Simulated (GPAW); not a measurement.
# Monolayer T-HfTe2: surface electronic structure, part 2 of 3

How far below the vacuum do the levels of monolayer T-HfTe2 lie, and where along the normal do they sit? Spin–orbit coupling is left out of the bands unless a step names it.

What experiments report for this system:
- Band energy, lower Te 5p valence band against Fermi level: -0.57 eV (ARPES; single layer grown by MBE on HOPG; 10 K; Measured in the low-temperature CDW state, relative to the Fermi level rather than the valence band top; passing remark). “Observation of possible excitonic charge density waves and metal-insulator transitions in atomically thin semimetals”, 2024, arxiv:2401.13886.

GPAW 26.7.0; DFT, LDA, PAW datasets of GPAW, plane waves, scalar-relativistic.

So far. Step 2 (The crystal that the slab is cut from): The DOS rests on a finite mesh, so a small value at the Fermi level is uncertain.

## (3) Relaxing the atoms

System of this step: HfTe2. The cell holds 3 atoms: 2 Te and 1 Hf. Its edges and angles: a = 3.992 Å, b = 3.992 Å, c = 18.478 Å, α = 90.0°, β = 90.0°, γ = 120.0°. It derives from HfTe2. How the cell was made: sheets cut from a layered crystal; 1 sheet. Regions: L1, 1 atom (1 Te); L2, 1 atom (1 Hf); L3, 1 atom (1 Te). Vacuum lies along c.

Levels and vacuum steps follow bond lengths, so the atoms are relaxed first.

Contents of run.py:

```python
import json
import numpy as np
from ase import Atoms
from ase.parallel import paropen
from gpaw import GPAW, PW, FermiDirac, Mixer, MixerDif, setup_paths
from ase.constraints import FixAtoms
from ase.optimize import BFGS
from ase.filters import FrechetCellFilter

atoms = Atoms(['Te', 'Hf', 'Te'],
              cell=[[3.9924, 0.0, 0.0], [-1.9962, 3.45752, 0.0], [0.0, 0.0, 18.478216]],
              scaled_positions=[[0.333333, 0.666667, 0.594117], [0.0, 0.0, 0.5], [0.666667, 0.333333, 0.405883]],
              pbc=(True, True, True))
params = dict(mode=PW(420),
              xc='LDA',
              kpts={'size': (12, 12, 1), 'gamma': True},
              occupations=FermiDirac(0.05),
              nbands=-8,
              maxiter=200,
              txt='gs.txt',
              mixer=Mixer(0.05, 8, 80))
atoms.calc = calc = GPAW(**params)
opt = BFGS(FrechetCellFilter(atoms, mask=[1, 1, 0, 0, 0, 1]), trajectory='relax.traj', logfile='relax.log')
done = opt.run(fmax=0.03, steps=45)
atoms.get_potential_energy()
ef = calc.get_fermi_level()
nk, ns = len(calc.get_ibz_k_points()), calc.get_number_of_spins()
out = dict(free=atoms.get_potential_energy(force_consistent=True), ef=ef, nel=calc.get_number_of_electrons(), cell=atoms.cell[:], frac=atoms.get_scaled_positions(wrap=False),
           eig=[[calc.get_eigenvalues(k, s) for k in range(nk)] for s in range(ns)], forces=atoms.get_forces(apply_constraint=False), done=bool(done))
out['v'] = calc.get_electrostatic_potential().mean(axis=(0, 1))
with paropen('out.json', 'w') as f:
    json.dump(out, f, default=lambda a: a.tolist())
```

Launch:

```sh
$ OMP_NUM_THREADS=1 mpirun -n 4 gpaw python run.py > run.log
```

Numbers of over 12 decimals in the logs are rounded to 6 here.

The log of the run:

```text
__  _  _
 | _ |_)|_||  |
 |__||  | ||/\| - 26.7.0

units:  Angstrom and eV
cores:  4
OpenMP: True

Versions:

Paths:

Git-hashes:

OMP_NUM_THREADS: 1

Environment variables:
  GPAW_CPUPY:          False
  GPAW_DEBUG:          False
  GPAW_MPI_BACKEND:    cgpaw
  GPAW_MPI_OPTIONS:    None
  GPAW_NO_C_EXTENSION: False
  GPAW_NO_GPU_MPI:     False
  GPAW_TRACE:          False
  GPAW_USE_GPUS:       False

Input parameters:
  mode=PW(ecut=420.0),
  kpts=MonkhorstPack(size=(12, 12, 1), gamma=True),
  maxiter=200,
  mixer=Pulay(name='pulay', nmaxold=8, beta=0.05, weight=80, sigma=0.015, g_ss=None),
  nbands=-8,
  occupations=Occupations(name='fermi-dirac', width=0.05, fixmagmom=False),
  xc=XC(name='LDA')

Diagonalizing LCAO Hamiltonian
Converting LCAO to pw mode

         Te

       Hf

             Te

Atoms  # Å, Bohr magnetons
|   | symbol |         x |        y |         z |    initial magnetic moments |
|---|--------|-----------|----------|-----------|-----------------------------|
| 0 |     Te | -0.000002 | 2.305014 | 10.978222 | ( 0.0000,  0.0000,  0.0000) |
| 1 |     Hf |  0.000000 | 0.000000 |  9.239108 | ( 0.0000,  0.0000,  0.0000) |
| 2 |     Te |  1.996202 | 1.152506 |  7.499994 | ( 0.0000,  0.0000,  0.0000) |

Unit cell  # Å
| periodic |         x |        y |         z |   lengths |     angles |
|----------|-----------|----------|-----------|-----------|------------|
|      yes |  3.992400 | 0.000000 |  0.000000 |  3.992400 |  90.000000 |
|      yes | -1.996200 | 3.457520 |  0.000000 |  3.992400 |  90.000000 |
|      yes |  0.000000 | 0.000000 | 18.478216 | 18.478216 | 119.999999 |

Number of symmetries: 2
Symmetry operations  # r_c * U_cc + t_c -> r_c
|   | kind |            matrix            |
|---|------|------------------------------|
| 0 |  E   |  1, 0, 0,  0, 1, 0,  0, 0, 1 |
| 1 |  i   | -1, 0, 0,  0,-1, 0,  0, 0,-1 |

BZ-sampling:
  Number of BZ points: 144
  Number of IBZ points: 74

  Monkhorst-Pack size: [12, 12, 1]
  Monkhorst-Pack shift: [0.041667, 0.041667, 0.0]

K-points  # in reciprocal-cell coordinates
|     |                                coordinates |     weight |
|-----|--------------------------------------------|------------|
|   0 | ( -0.00000000,  -0.00000000,   0.00000000) | 0.00694444 |
|   1 | ( -0.00000000,   0.08333333,   0.00000000) | 0.01388889 |
|   2 | ( -0.00000000,   0.16666667,   0.00000000) | 0.01388889 |
|   3 | ( -0.00000000,   0.25000000,   0.00000000) | 0.01388889 |
|   4 | ( -0.00000000,   0.33333333,   0.00000000) | 0.01388889 |
|   5 | ( -0.00000000,   0.41666667,   0.00000000) | 0.01388889 |
|   6 | ( -0.00000000,   0.50000000,   0.00000000) | 0.00694444 |
|   7 | (  0.08333333,  -0.41666667,   0.00000000) | 0.01388889 |
|   8 | (  0.08333333,  -0.33333333,   0.00000000) | 0.01388889 |
|   9 | (  0.08333333,  -0.25000000,   0.00000000) | 0.01388889 |
| ... |                                            |            |
|  73 | (  0.50000000,   0.50000000,   0.00000000) | 0.00694444 |

Plane wave coefficients: 5041
Cutoff: 420.0 eV

Spin-components: 1 (collinear spins)
Bands:           20
Projectors:      16
Spin-degeneracy: 2
Datatype:        complex128

  Storage: CPU
  Wave functions: 119_370_880 bytes (29_842_720 per core)
  Projectors: 137_276_512 bytes (34_319_128 per core)

Parallelization:
  kpt:    4
  domain: 1
  band:   1

Density:
  Valence electrons: 24.0
  Components: 1
  Grid points: [20 20 90]
  Charge: 0.0  # |e|

Potential:
  Grid points: [20 20 90]

species:
  Te:
    name:    Tellurium
    Z:       52.0
    valence: 6
    core:    46
    charge:  0.0  # [|e|]
    file:    Te.LDA.gz
    compensation charges:
      type: gauss
      rc: 0.36  # [Å]
      lmax: 2
    cutoffs:
      filter: 2.09  # [Å]
      core: 3.17  # [Å]
    projectors
    | kind |    occ | energy [eV] | rcut [Å] |
    |------|--------|-------------|----------|
    |   5s |  2.000 |     -15.337 |    1.180 |
    |   5p |  4.000 |      -6.113 |    1.196 |
    |    s |        |      11.875 |    1.180 |
    |    p |        |      21.098 |    1.196 |
    |    d |        |       0.000 |    1.238 |

    Using partial waves for Te as LCAO basis

  Hf:
    name:    Hafnium
    Z:       72.0
    valence: 12
    core:    60
    charge:  0.0  # [|e|]
    file:    Hf.LDA.gz
    compensation charges:
      type: gauss
      rc: 0.41  # [Å]
      lmax: 2
    cutoffs:
      filter: 2.36  # [Å]
      core: 4.02  # [Å]
    projectors
    | kind |    occ | energy [eV] | rcut [Å] |
    |------|--------|-------------|----------|
    |   5s |  2.000 |     -66.988 |    1.397 |
    |   6s |  2.000 |      -5.250 |    1.397 |
    |   5p |  6.000 |     -35.740 |    1.307 |
    |   6p |  0.000 |      -1.470 |    1.307 |
    |   5d |  2.000 |      -2.880 |    1.334 |
    |    d |        |      24.331 |    1.334 |

    Using partial waves for Hf as LCAO basis

Reference energy: -778916.320775  # eV

eigensolver:
  PPCG
  Converge bands: occupied
  niter=2

density mixing:
  Pulay-Mixer
  Linear mixing parameters: 0.05
  Old densities: 8
  Fourier metric: weight=80, sigma=0.015

occupation numbers:
  Fermi-Dirac:
    width: 0.0500  # eV

poisson solver:
  ecut: 3360.0  # eV

xc functional:
  name: None

Initialization done in: 2.453 s

convergence criteria:
- Maximum [total energy] change in last 3 cyles: 0.0005 eV / valence electron
- Maximum integral of absolute [dens]ity change: 0.0001 electrons / valence electron
- Maximum integral of absolute [eigenst]ate change: 4e-08 eV^2 / valence electron
maximum number of iterations: 200

SCF iterations
|iter     |     time |      energy | eigst |  dens |
|---------|----------|-------------|-------|-------|
|iter:   1|       0s |  -18.545718 | -0.22 |       |
|iter:   2|       1s |  -18.473446 | -1.94 | -1.13 |
|iter:   3|       2s |  -18.271040 | -1.74 | -1.18 |
|iter:   4|       4s |  -18.228784 | -2.54 | -1.38 |
|iter:   5|       5s |  -18.223346 | -2.80 | -1.55 |
|iter:   6|       6s |  -18.225702c| -2.95 | -1.72 |
|iter:   7|       8s |  -18.221305c| -3.36 | -2.13 |
|iter:   8|       9s |  -18.222309c| -3.92 | -2.75 |
|iter:   9|      10s |  -18.221189c| -4.11 | -2.47 |
|iter:  10|      11s |  -18.221179c| -5.32 | -3.66 |
|iter:  11|      13s |  -18.221185c| -5.94 | -3.76 |
|iter:  12|      14s |  -18.221183c| -6.60 | -4.33c|
|iter:  13|      15s |  -18.221183c| -6.98 | -4.45c|
|iter:  14|      17s |  -18.221184c| -7.45c| -4.84c|

Converged in 14 steps
SCF loop duration: 18.027 s (1.288 s/step)
Energy contributions relative to reference atoms: (reference = -778916.320775)

Energy contributions:
[...]
Entropy:          -0.006185
  Spinorbit:         0.000000
  ----------------------------
  Free energy:     -18.312625
  Extrapolated:    -18.309532

dipole moment: (-7.006725, -12.136004, -0.000609)  # |e|*Ang

Fermi level: -0.733
Eigenvalues  # (at kpt = [-0.000, -0.000, 0.000])
| band index |      eig [eV] | occ [0-2] |
|------------|---------------|-----------|
[...]
|        ... |               |           |
[...]
|        ... |               |           |
[...]
No gap
No difference between direct/indirect transitions

Stress tensor  # eV/Ang^3
|         x |         y |        z |
|-----------|-----------|----------|
[...]
Stress computation time: 1.500  # s

Forces  # eV/Ang
|        x |        y |        z |
|----------|----------|----------|
| -0.00000 |  0.00000 | -0.07308 |  # Te   0
|  0.00000 |  0.00000 |  0.00000 |  # Hf   1
|  0.00000 | -0.00000 |  0.07308 |  # Te   2

Force computation time: 0.137  # s
Interpolating wave functions to new cell

         Te

       Hf

             Te

Atoms  # Å, Bohr magnetons
|   | symbol |         x |        y |         z |    initial magnetic moments |
|---|--------|-----------|----------|-----------|-----------------------------|
| 0 |     Te | -0.000000 | 2.208912 | 11.014474 | ( 0.0000,  0.0000,  0.0000) |
| 1 |     Hf |  0.000000 | 0.000000 |  9.239108 | ( 0.0000,  0.0000,  0.0000) |
| 2 |     Te |  1.912973 | 1.104454 |  7.463742 | ( 0.0000,  0.0000,  0.0000) |

Unit cell  # Å
| periodic |         x |         y |         z |   lengths |     angles |
|----------|-----------|-----------|-----------|-----------|------------|
|      yes |  3.825947 | -0.000001 |  0.000000 |  3.825947 |  90.000000 |
|      yes | -1.912974 |  3.313367 |  0.000000 |  3.825947 |  90.000000 |
|      yes |  0.000000 |  0.000000 | 18.478216 | 18.478216 | 120.000026 |

Number of symmetries: 2
Symmetry operations  # r_c * U_cc + t_c -> r_c
|   | kind |            matrix            |
|---|------|------------------------------|
| 0 |  E   |  1, 0, 0,  0, 1, 0,  0, 0, 1 |
| 1 |  i   | -1, 0, 0,  0,-1, 0,  0, 0,-1 |

BZ-sampling:
  Number of BZ points: 144
  Number of IBZ points: 74

  Monkhorst-Pack size: [12, 12, 1]
  Monkhorst-Pack shift: [0.041667, 0.041667, 0.0]

K-points  # in reciprocal-cell coordinates
|     |                                coordinates |     weight |
|-----|--------------------------------------------|------------|
[...]
|   3 | ( -0.00000000,   0.25000000,   0.00000000) | 0.01388889 |
|   4 | ( -0.00000000,   0.33333333,   0.00000000) | 0.01388889 |
|   5 | ( -0.00000000,   0.41666667,   0.00000000) | 0.01388889 |
|   6 | ( -0.00000000,   0.50000000,   0.00000000) | 0.00694444 |
|   7 | (  0.08333333,  -0.41666667,   0.00000000) | 0.01388889 |
|   8 | (  0.08333333,  -0.33333333,   0.00000000) | 0.01388889 |
|   9 | (  0.08333333,  -0.25000000,   0.00000000) | 0.01388889 |
| ... |                                            |            |
|  73 | (  0.50000000,   0.50000000,   0.00000000) | 0.00694444 |

Plane wave coefficients: 4619
Cutoff: 420.0 eV

Spin-components: 1 (collinear spins)
Bands:           20
Projectors:      16
Spin-degeneracy: 2
Datatype:        complex128

  Storage: CPU
  Wave functions: 109_141_120 bytes (27_285_280 per core)
  Projectors: 125_512_288 bytes (31_378_072 per core)

Parallelization:
  kpt:    4
  domain: 1
  band:   1

Density:
  Valence electrons: 24.0
  Components: 1
  Grid points: [20 20 90]
  Charge: 0.0  # |e|

Potential:
  Grid points: [20 20 90]

species:
  Te:
    name:    Tellurium
    Z:       52.0
    valence: 6
    core:    46
    charge:  0.0  # [|e|]
    file:    Te.LDA.gz
    compensation charges:
      type: gauss
      rc: 0.36  # [Å]
      lmax: 2
    cutoffs:
      filter: 2.09  # [Å]
      core: 3.17  # [Å]
    projectors
    | kind |    occ | energy [eV] | rcut [Å] |
    |------|--------|-------------|----------|
    |   5s |  2.000 |     -15.337 |    1.180 |
    |   5p |  4.000 |      -6.113 |    1.196 |
    |    s |        |      11.875 |    1.180 |
    |    p |        |      21.098 |    1.196 |
    |    d |        |       0.000 |    1.238 |

    Using partial waves for Te as LCAO basis

  Hf:
    name:    Hafnium
    Z:       72.0
    valence: 12
    core:    60
    charge:  0.0  # [|e|]
    file:    Hf.LDA.gz
    compensation charges:
      type: gauss
      rc: 0.41  # [Å]
      lmax: 2
    cutoffs:
      filter: 2.36  # [Å]
      core: 4.02  # [Å]
    projectors
    | kind |    occ | energy [eV] | rcut [Å] |
    |------|--------|-------------|----------|
    |   5s |  2.000 |     -66.988 |    1.397 |
    |   6s |  2.000 |      -5.250 |    1.397 |
    |   5p |  6.000 |     -35.740 |    1.307 |
    |   6p |  0.000 |      -1.470 |    1.307 |
    |   5d |  2.000 |      -2.880 |    1.334 |
    |    d |        |      24.331 |    1.334 |

    Using partial waves for Hf as LCAO basis

Reference energy: -778916.320775  # eV

eigensolver:
  PPCG
  Converge bands: occupied
  niter=2

density mixing:
  Pulay-Mixer
  Linear mixing parameters: 0.05
  Old densities: 8
  Fourier metric: weight=80, sigma=0.015

occupation numbers:
  Fermi-Dirac:
    width: 0.0500  # eV

poisson solver:
  ecut: 3360.0  # eV

xc functional:
  name: None

Initialization done in: 0.479 s

convergence criteria:
- Maximum [total energy] change in last 3 cyles: 0.0005 eV / valence electron
- Maximum integral of absolute [dens]ity change: 0.0001 electrons / valence electron
- Maximum integral of absolute [eigenst]ate change: 4e-08 eV^2 / valence electron
maximum number of iterations: 200

SCF iterations
|iter     |     time |      energy | eigst |  dens |
|---------|----------|-------------|-------|-------|
|iter:   1|     105s |  -18.351719 | -1.49 |       |
|iter:   2|     106s |  -18.338521 | -3.33 | -1.76 |
|iter:   3|     108s |  -18.320142 | -3.21 | -1.84 |
|iter:   4|     109s |  -18.311806 | -3.48 | -2.06 |
|iter:   5|     110s |  -18.311489c| -4.43 | -2.61 |
|iter:   6|     112s |  -18.311211c| -4.50 | -2.69 |
|iter:   7|     113s |  -18.311206c| -5.33 | -3.17 |
|iter:   8|     114s |  -18.311187c| -5.33 | -3.11 |
|iter:   9|     116s |  -18.311188c| -6.17 | -4.00c|
|iter:  10|     117s |  -18.311188c| -6.76 | -3.99 |
|iter:  11|     118s |  -18.311188c| -7.22 | -4.28c|
|iter:  12|     119s |  -18.311188c| -7.63c| -4.79c|

Converged in 12 steps
SCF loop duration: 15.349 s (1.279 s/step)
Energy contributions relative to reference atoms: (reference = -778916.320775)

Energy contributions:
  Kinetic:          31.526567
  Coulomb:         -31.294483
  Zero:             -0.222522
  External:          0.000000
  Xc:              -18.317869
  Entropy:          -0.005761
  Spinorbit:         0.000000
  ----------------------------
  Free energy:     -18.314068
  Extrapolated:    -18.311188

dipole moment: (-6.957568, -12.050861, -0.000609)  # |e|*Ang

Fermi level: -0.684
Eigenvalues  # (at kpt = [-0.000, -0.000, 0.000])
| band index |      eig [eV] | occ [0-2] |
|------------|---------------|-----------|
[...]
|        ... |               |           |
[...]
|         14 |         0.356 |     0.000 |
|         15 |         3.366 |     0.000 |
|         16 |         3.832 |     0.000 |
|         17 |         3.832 |     0.000 |
|        ... |               |           |
|         19 |         4.429 |     0.000 |

No gap
No difference between direct/indirect transitions

Stress tensor  # eV/Ang^3
|         x |         y |        z |
|-----------|-----------|----------|
| -0.000042 | -0.000000 | 0.000000 |
| -0.000000 | -0.000042 | 0.000000 |
|  0.000000 |  0.000000 | 0.000579 |

Stress computation time: 1.246  # s

Forces  # eV/Ang
|        x |        y |        z |
|----------|----------|----------|
| -0.00000 |  0.00000 | -0.00883 |  # Te   0
|  0.00000 |  0.00000 |  0.00000 |  # Hf   1
|  0.00000 | -0.00000 |  0.00883 |  # Te   2

Force computation time: 0.155  # s
```

Wall time 2.1 min (4 MPI ranks of Intel Xeon 6975P-C (Granite Rapids), shared host).

Step by step:

```csv
step,energy less that of the first step (eV),largest force (eV/Å),volume (Å³)
1,0.0000,0.4013,255.07
2,-0.0222,0.2878,253.01
3,-0.0665,0.3030,242.96
4,-0.0690,0.2635,243.05
5,-0.0835,0.0622,240.27
6,-0.0883,0.0731,237.47
7,-0.0900,0.0088,234.24
```

```csv
cell as run,before,after,change
a (Å),3.992,3.826,-4.2 %
b (Å),3.992,3.826,-4.2 %
```

The atoms that moved most (Å, along periodic axes as changes of fractional coordinates times the final cell, across vacuum about the mean position):

```csv
atom,dx,dy,dz,length
Te1,0.000,0.000,0.036,0.036
Te3,0.000,0.000,-0.036,0.036
```

Final coordinates:

```xyz
3
Lattice="3.8259 0.0000 0.0000 -1.9130 3.3134 0.0000 0.0000 0.0000 18.4782" Properties=species:S:1:pos:R:3
Te    0.0000    2.2089   11.0145
Hf    0.0000    0.0000    9.2391
Te    1.9130    1.1045    7.4637
```

Numbers from this step:

* free energy: -18.31 eV
* Fermi energy: -0.6842 eV
* work function, upper face: 4.974 eV
* work function, lower face: 4.974 eV

The relaxation ends with a reported largest force of 0.0088 eV/Å.

(Continued in part 3 of 3.)

[Logs are printed without paths, hosts, clocks, repeated set-up lines and the standing remarks that a program may print on its own settings, such as how far it seeks lower states.]

[Hosts, paths, dates, database ids (printed as entryN), source tags and the programs' standing remarks are cut or masked in the printed files.]

[Maps of the electrostatic potential energy from the unnamed code leave out the sawtooth potential of an applied field or a dipole correction, so their vacuum need not be flat; work functions include it.]
